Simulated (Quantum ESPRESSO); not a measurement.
**CrPdO2: parallel and opposed starts**

Wanted: the moments of CrPdO2 and the energy of each order that was tried.

Method: PBE with U = 3.5 eV on Cr d (ortho-atomic projectors); plane waves with GBRV 1.5 PBE potentials, no spin-orbit coupling, in Quantum ESPRESSO 7.5.

Experimental background.

For PdCrO2, delafossite (NaCl-flux-grown single crystal, zero field, 2 K), “Magnetic structure of the conductive triangular-lattice antiferromagnet PdCrO2” (2014, arxiv:1403.2804) gives, by single-crystal neutron diffraction, magnetic refinement: moment (ordered moment per Cr, 120-degree structure models (3) and (4)) 2.2 μB [model-dependent refined moment; no uncertainty given; coplanar and non-coplanar models …].

### Step 1. Set-up

Symmetry: R-3m, No. 166, trigonal system. The conventional cell has a = 2.944 Å, b = 2.944 Å, c = 18.058 Å, α = 90.00°, β = 90.00°, γ = 120.00°. Nearest to Cr lie 6 O at 1.97 Å. Nearest to Pd lie 2 O at 2.01 Å. O has 3 Cr at 1.97 Å and 1 Pd at 2.01 Å nearest. Farther neighbours and most contacts between anions are not listed.

The cell comes from Materials Project 2023-11-01, a database of computed structures, and need not be the stable phase.

### Step 2. Start 1: ferro +

The signs are those of the starting moments on the seeded atoms, the atoms that are given a moment.

The input, pw.in:

```
&CONTROL
  calculation = 'scf'
  prefix = 'pwscf'
  outdir = './tmp'
  pseudo_dir = './pseudo'
  disk_io = 'nowf'
/
&SYSTEM
  ibrav = 0
  celldm(1) = 8
  nat = 4
  ntyp = 3
  ecutwfc = 40
  ecutrho = 280
  nbnd = 31
  occupations = 'smearing'
  smearing = 'fd'
  degauss = 0.00367493
  nspin = 2
  starting_magnetization(1) = 0.2143
  starting_magnetization(2) = 0
  starting_magnetization(3) = 0
/
&ELECTRONS
  conv_thr = 8d-09
  electron_maxstep = 150
  mixing_beta = 0.3
/
ATOMIC_SPECIES
Cr     51.9961 cr_pbe_v1.5.uspp.F.UPF
Pd    106.4200 pd_pbe_v1.4.uspp.F.UPF
O      15.9990 o_pbe_v1.2.uspp.F.UPF
CELL_PARAMETERS alat
   0.3477229035402    0.2007579119502    1.4218766217815
  -0.3477229035402    0.2007579119502    1.4218766217815
   0.0000000000000   -0.4015158239240    1.4218766217815
ATOMIC_POSITIONS crystal
Cr      0.5000000000    0.5000000000    0.5000000000
Pd      0.0000000000    0.0000000000    0.0000000000
O       0.8886740900    0.8886740900    0.8886740900
O       0.1113259100    0.1113259100    0.1113259100
K_POINTS automatic
10 10 10 0 0 0
HUBBARD {ortho-atomic}
U Cr-3d 3.5000
```

On the command line:

```
OMP_NUM_THREADS=1 mpirun -n 4 pw.x -nk 4 -in pw.in > pw.out
```

Log:

```text
Program PWSCF v.7.5 starts

     Message from routine setup:
     using ibrav=0 with symmetry is DISCOURAGED, use correct ibrav instead

     K-points division:     npool     =       4
     Subspace diagonalization in iterative solution of the eigenvalue problem:

     G-vector sticks info
     --------------------
     sticks:   dense  smooth     PW     G-vecs:    dense   smooth      PW
     Sum        1415     817    285                24079    10449    2205

     Using Slab Decomposition

     bravais-lattice index     =            0
     lattice parameter (alat)  =       8.0000  a.u.
     unit-cell volume          =     304.9222 (a.u.)^3
     number of atoms/cell      =            4
     number of atomic types    =            3
     number of electrons       =        42.00
     number of Kohn-Sham states=           31
     kinetic-energy cutoff     =      40.0000  Ry
     charge density cutoff     =     280.0000  Ry
     scf convergence threshold =      8.0E-09
     mixing beta               =       0.3000
     number of iterations used =            8  plain     mixing
     Exchange-correlation= SLA  PW   PBE  PBE
                           (   1   4   3   4   0   0   0)
     Hubbard projectors: ortho-atomic
     Hubbard parameters of DFT+U (Dudarev formulation) in eV:
     U(Cr-3d) =  3.5000

     Internal variables: lda_plus_u =T, lda_plus_u_kind = 0

     Internal variables: orbital_resolved =F, hub_pot_fix =F, apply_U = F

     celldm(1)=   8.000000  celldm(2)=   0.000000  celldm(3)=   0.000000
     celldm(4)=   0.000000  celldm(5)=   0.000000  celldm(6)=   0.000000

     crystal axes: (cart. coord. in units of alat)
               a(1) = (   0.347723   0.200758   1.421877 )
               a(2) = (  -0.347723   0.200758   1.421877 )
               a(3) = (   0.000000  -0.401516   1.421877 )

     reciprocal axes: (cart. coord. in units 2 pi/alat)
               b(1) = (  1.437927  0.830187  0.234432 )
               b(2) = ( -1.437927  0.830187  0.234432 )
               b(3) = ( -0.000000 -1.660375  0.234432 )

     PseudoPot. # 1 for Cr read from file:
     cr_pbe_v1.5.uspp.F.UPF
     Pseudo is Ultrasoft + core correction, Zval = 14.0
     Generated by new atomic code, or converted to UPF format
     Using radial grid of  857 points,  6 beta functions with:
                l(1) =   0
                l(2) =   0
                l(3) =   1
                l(4) =   1
                l(5) =   2
                l(6) =   2
     Q(r) pseudized with  8 coefficients,  rinner =    0.950   0.950   0.950
                                                       0.950   0.950

     PseudoPot. # 2 for Pd read from file:
     pd_pbe_v1.4.uspp.F.UPF
     Pseudo is Ultrasoft + core correction, Zval = 16.0
     Generated by new atomic code, or converted to UPF format
     Using radial grid of  887 points,  6 beta functions with:
                l(1) =   0
                l(2) =   0
                l(3) =   1
                l(4) =   1
                l(5) =   2
                l(6) =   2
     Q(r) pseudized with  8 coefficients,  rinner =    1.130   1.130   1.130
                                                       1.130   1.130

     PseudoPot. # 3 for O  read from file:
     o_pbe_v1.2.uspp.F.UPF
     Pseudo is Ultrasoft + core correction, Zval =  6.0
     Generated by new atomic code, or converted to UPF format
     Using radial grid of  737 points,  5 beta functions with:
                l(1) =   0
                l(2) =   0
                l(3) =   1
                l(4) =   1
                l(5) =   2
     Q(r) pseudized with  8 coefficients,  rinner =    0.900   0.900   0.900
                                                       0.900   0.900

     atomic species   valence    mass     pseudopotential
     Cr               14.00    51.99610     Cr( 1.00)
     Pd               16.00   106.42000     Pd( 1.00)
     O                 6.00    15.99900     O ( 1.00)

     Starting magnetic structure
     atomic species   magnetization
     Cr              0.214
     Pd              0.000
     O               0.000

     12 Sym. Ops., with inversion, found

   Cartesian axes

     site n.     atom                  positions (alat units)
         1        Cr     tau(   1) = (   0.0000000  -0.0000000   2.1328149  )
         2        Pd     tau(   2) = (   0.0000000   0.0000000   0.0000000  )
         3        O      tau(   3) = (   0.0000000  -0.0000000   3.7907547  )
         4        O      tau(   4) = (   0.0000000  -0.0000000   0.4748751  )

     number of k points=   116  Fermi-Dirac smearing, width (Ry)=  0.0037

     Number of k-points >= 100: set verbosity='high' to print them.

     Dense  grid:    24079 G-vectors     FFT dimensions: (  64,  64,  64)

     Smooth grid:    10449 G-vectors     FFT dimensions: (  48,  48,  48)

     Check: negative core charge=   -0.000005
     Generating pointlists ...
     new r_m :   0.1921 (alat units)  1.5370 (a.u.) for type    1
     new r_m :   0.1959 (alat units)  1.5671 (a.u.) for type    2
     new r_m :   0.1921 (alat units)  1.5370 (a.u.) for type    3

     Initial potential from superposition of free atoms

     starting charge      40.5000, renormalised to      42.0000

     negative rho (up, down):  4.052E-02 4.022E-02

     STARTING HUBBARD OCCUPATIONS:

     =================== HUBBARD OCCUPATIONS ===================
     ------------------------ ATOM    1 ------------------------
     Tr[ns(  1)] (up, down, total) =   3.40000  0.00000  3.40000
     Atomic magnetic moment for atom   1 =   3.40000
     [... lines left out ...]
     Number of occupied Hubbard levels =    3.4000

     Atomic wfc used for Hubbard projectors are orthogonalized

     Starting wfcs are   30 randomized atomic wfcs +    1 random wfcs

     Self-consistent Calculation

     iteration #  1     ecut=    40.00 Ry     beta= 0.30
     Davidson diagonalization with overlap
     ethr =  1.00E-02,  avg # of iterations =  5.9

     =================== HUBBARD OCCUPATIONS ===================
     ------------------------ ATOM    1 ------------------------
     Tr[ns(  1)] (up, down, total) =   4.90174  2.56380  7.46554
     Atomic magnetic moment for atom   1 =   2.33794
     [... lines left out ...]
     Number of occupied Hubbard levels =    7.4655

     negative rho (up, down):  3.834E-02 3.879E-02

     total energy              =    -425.73072080 Ry
     estimated scf accuracy    <      30.75336126 Ry

     total magnetization       =     2.54 Bohr mag/cell
     absolute magnetization    =     2.66 Bohr mag/cell

     iteration #  2     ecut=    40.00 Ry     beta= 0.30
     Davidson diagonalization with overlap
     ethr =  1.00E-02,  avg # of iterations =  3.5

     negative rho (up, down):  3.971E-02 4.039E-02

     total energy              =    -436.38567876 Ry
     estimated scf accuracy    <      59.98860294 Ry

     total magnetization       =     0.20 Bohr mag/cell
     absolute magnetization    =     0.25 Bohr mag/cell

     iteration #  3     ecut=    40.00 Ry     beta= 0.30
     Davidson diagonalization with overlap
     ethr =  1.00E-02,  avg # of iterations =  4.8

     negative rho (up, down):  3.990E-02 4.061E-02

     total energy              =    -439.01585582 Ry
     estimated scf accuracy    <      13.97618056 Ry

     total magnetization       =     0.01 Bohr mag/cell
     absolute magnetization    =     0.53 Bohr mag/cell

     [... further iterations left out ...]

     iteration # 16     ecut=    40.00 Ry     beta= 0.30
     Davidson diagonalization with overlap
     ethr =  3.10E-09,  avg # of iterations =  2.0

     negative rho (up, down):  3.970E-02 4.419E-02

     total energy              =    -438.76554872 Ry
     estimated scf accuracy    <       0.00000225 Ry

     total magnetization       =     2.88 Bohr mag/cell
     absolute magnetization    =     3.21 Bohr mag/cell

     iteration # 17     ecut=    40.00 Ry     beta= 0.30
     Davidson diagonalization with overlap
     ethr =  3.10E-09,  avg # of iterations =  1.4

     negative rho (up, down):  3.969E-02 4.419E-02

     total energy              =    -438.76554889 Ry
     estimated scf accuracy    <       0.00000061 Ry

     total magnetization       =     2.88 Bohr mag/cell
     absolute magnetization    =     3.21 Bohr mag/cell

     iteration # 18     ecut=    40.00 Ry     beta= 0.30
     Davidson diagonalization with overlap
     ethr =  1.46E-09,  avg # of iterations =  1.3

     negative rho (up, down):  3.969E-02 4.419E-02

     total energy              =    -438.76554904 Ry
     estimated scf accuracy    <          8.8E-09 Ry

     total magnetization       =     2.88 Bohr mag/cell
     absolute magnetization    =     3.21 Bohr mag/cell

     iteration # 19     ecut=    40.00 Ry     beta= 0.30
     Davidson diagonalization with overlap
     ethr =  2.09E-11,  avg # of iterations =  2.0

     negative rho (up, down):  3.969E-02 4.419E-02

     Magnetic moment per site  (integrated on atomic sphere of radius R)
     atom   1 (R=0.192)  charge= 10.8856  magn=  2.4715
     atom   2 (R=0.196)  charge= 11.9987  magn= -0.0593
     atom   3 (R=0.192)  charge=  5.5018  magn= -0.0312
     atom   4 (R=0.192)  charge=  5.5018  magn= -0.0312

     End of self-consistent calculation

     =================== HUBBARD OCCUPATIONS ===================
     ------------------------ ATOM    1 ------------------------
     Tr[ns(  1)] (up, down, total) =   3.58576  0.57216  4.15793
     Atomic magnetic moment for atom   1 =   3.01360
     [... lines left out ...]
     Number of occupied Hubbard levels =    4.1579

     Number of k-points >= 100: set verbosity='high' to print the bands.

     the Fermi energy is    13.2331 ev

!    total energy              =    -438.76554909 Ry
     estimated scf accuracy    <          2.6E-09 Ry
     smearing contrib. (-TS)   =      -0.00067283 Ry
     internal energy E=F+TS    =    -438.76487626 Ry

     The total energy is F=E-TS. E is the sum of the following terms:
     one-electron contribution =    -159.56340702 Ry
     hartree contribution      =     106.07575938 Ry
     xc contribution           =     -68.58827856 Ry
     ewald contribution        =    -316.81187661 Ry
     Hubbard energy            =       0.12292655 Ry

     total magnetization       =     2.88 Bohr mag/cell
     absolute magnetization    =     3.21 Bohr mag/cell

     convergence has been achieved in  19 iterations

=------------------------------------------------------------------------------=
   JOB DONE.
=------------------------------------------------------------------------------=
```

The job ended after 3.3 min (4 MPI ranks of AMD EPYC 7R43, shared host; peak memory 0.74 GiB).

Spin moment in the atom's sphere by atom:

| atom | spin moment in the atom's sphere (μB) |
| --- | --- |
| Cr1 | 2.47 |
| Pd2 | -0.06 |
| O3 | -0.03 |
| O4 | -0.03 |

Numbers from this step:

```yaml
smearing_term_ts: 0.009154 eV
magnetization: 2.878 μB
absolute_magnetization: 3.206 μB
final_state: ferromagnetic
```

Spin density in the ac plane of the conventional cell at fractional y = 0.000, with atoms of Cr and Pd and O within 0.2 Å of it.

Ten even steps from '0' (0.0 e/Å³) to '9' (2.9 e/Å³), each cell a mean:
```
00000000000000
00000000000000
00000000000000
00000000000000
00000000000000
00000000000000
00000000000000
00000000000000
00000000000000
00000000000000
00000000000000
97410000000248
75210000000136
00000000000000
00000000000000
00000000000000
00000000000000
00000000000000
00000000000000
00000000000000
00000000000000
00000000000000
00000000000000
00000000000000
```
Columns run along a (2.9 Å), rows up along c (18.1 Å), edges of the conventional cell, whose origin can differ from the input's. Atoms in or near the plane, at fractional coordinates: Cr at (0.00, 0.50), Pd at (0.00, 0.00), O at (0.00, 0.89), O at (0.00, 0.11).

Valence density in the ac plane of the conventional cell at fractional y = 0.000, with atoms of Cr and Pd and O within 0.2 Å of it. It is the smooth field of the valence electrons, not physical close to the nuclei.

Ten steps, logarithmic in the rise over the least value, from '0' (0.05 × 1e0 e/Å³) to '9' (9.90 × 1e0 e/Å³), each cell a mean:
```
88864211235788
55432100012345
98753211124678
65543333333456
11122344332111
00012333322100
00011122211000
11123445443211
11123344432211
00001122211000
33222333332223
99863322234799
99853333334689
22112233322112
00011122211000
11123445443211
11123344432211
00001122211000
00012334332100
11122344432211
77643333333567
88753211124678
55432100012345
69974321235798
```
Columns run along a (2.9 Å), rows up along c (18.1 Å), edges of the conventional cell, whose origin can differ from the input's. Atoms in or near the plane, at fractional coordinates: Cr at (0.00, 0.50), Pd at (0.00, 0.00), O at (0.00, 0.89), O at (0.00, 0.11).

### Step 3. Run 2 (antiferro q=(0,1/2,1/2) +−)

This order needs a doubled cell of 8 atoms. The wavevector q is in fractions of the reciprocal vectors of the crystal's primitive cell, as the cells of these inputs are built from it; moments change sign between cells as cos(2π q·R).

The input, pw.in:

```
&CONTROL
  calculation = 'scf'
  prefix = 'pwscf'
  outdir = './tmp'
  pseudo_dir = './pseudo'
  disk_io = 'nowf'
/
&SYSTEM
  ibrav = 0
  celldm(1) = 8
  nat = 8
  ntyp = 4
  ecutwfc = 40
  ecutrho = 280
  nbnd = 55
  occupations = 'smearing'
  smearing = 'fd'
  degauss = 0.00367493
  nspin = 2
  starting_magnetization(1) = 0.2143
  starting_magnetization(2) = -0.2143
  starting_magnetization(3) = 0
  starting_magnetization(4) = 0
/
&ELECTRONS
  conv_thr = 1.6d-08
  electron_maxstep = 150
  mixing_beta = 0.3
/
ATOMIC_SPECIES
Cr1    51.9961 cr_pbe_v1.5.uspp.F.UPF
Cr2    51.9961 cr_pbe_v1.5.uspp.F.UPF
Pd    106.4200 pd_pbe_v1.4.uspp.F.UPF
O      15.9990 o_pbe_v1.2.uspp.F.UPF
CELL_PARAMETERS alat
   0.3477229035402    0.2007579119502    1.4218766217815
  -0.6954458070804    0.4015158239003    2.8437532435629
  -0.3477229035402   -0.2007579119738    2.8437532435629
ATOMIC_POSITIONS crystal
Cr1     0.5000000000    0.0000000000    0.5000000000
Cr2     0.5000000000    0.5000000000    0.5000000000
Pd      0.0000000000    0.0000000000    0.0000000000
Pd      0.0000000000    0.5000000000    0.0000000000
O       0.8886740900    0.0000000000    0.8886740900
O       0.8886740900    0.5000000000    0.8886740900
O       0.1113259100    0.0000000000    0.1113259100
O       0.1113259100    0.5000000000    0.1113259100
K_POINTS automatic
10 5 10 0 0 0
HUBBARD {ortho-atomic}
U Cr1-3d 3.5000
U Cr2-3d 3.5000
```

Log:

```text
     [... lines left out ...]
Program PWSCF v.7.5 starts
     [... lines left out ...]
     number of atoms/cell      =            8
     [... lines left out ...]
     number of electrons       =        84.00
     number of Kohn-Sham states=           55
     kinetic-energy cutoff     =      40.0000  Ry
     charge density cutoff     =     280.0000  Ry
     scf convergence threshold =      1.6E-08
     [... lines left out ...]
      4 Sym. Ops., with inversion, found
     [... lines left out ...]
     number of k points=   156  Fermi-Dirac smearing, width (Ry)=  0.0037
     [... lines left out ...]
     iteration # 13     ecut=    40.00 Ry     beta= 0.30
     [... lines left out ...]
[key lines of the parts left out:]
total energy              =    -877.53634905 Ry
total magnetization       =    -0.01 Bohr mag/cell
```

Elapsed: 22 min, on 4 MPI ranks; peak memory 2.3 GiB.

Residual by cycle:

cycle, log10 residual and a bar:
```
        1        2.9 ###########################
        2        3.2 ##############################
        3        2.6 ########################
        4        2.4 ######################
        5        1.8 ################
        6        1.1 ##########
        7        1.1 ##########
        8        1.1 ##########
        9        0.7 ######
       10        1.0 #########
       11        0.2 #
       12        0.0
```

The run was cut off at its time limit.

After 12 cycles the residual stands at 1.1.

[end of part 1 of 2]

[Logs and program files are shortened in this print: banners, set-up blocks, solver, clock and traceback lines can be left out without a mark of their own.]

[Logs are printed without paths, hosts, clocks, repeated set-up lines and the standing remarks that a program may print on its own settings, such as how far it seeks lower states.]

[Hosts, paths, dates, database ids (printed as entryN), source tags and the programs' standing remarks are cut or masked in the printed files.]

[Where a cell is said to come from a database of computed structures, the database is the Materials Project.]
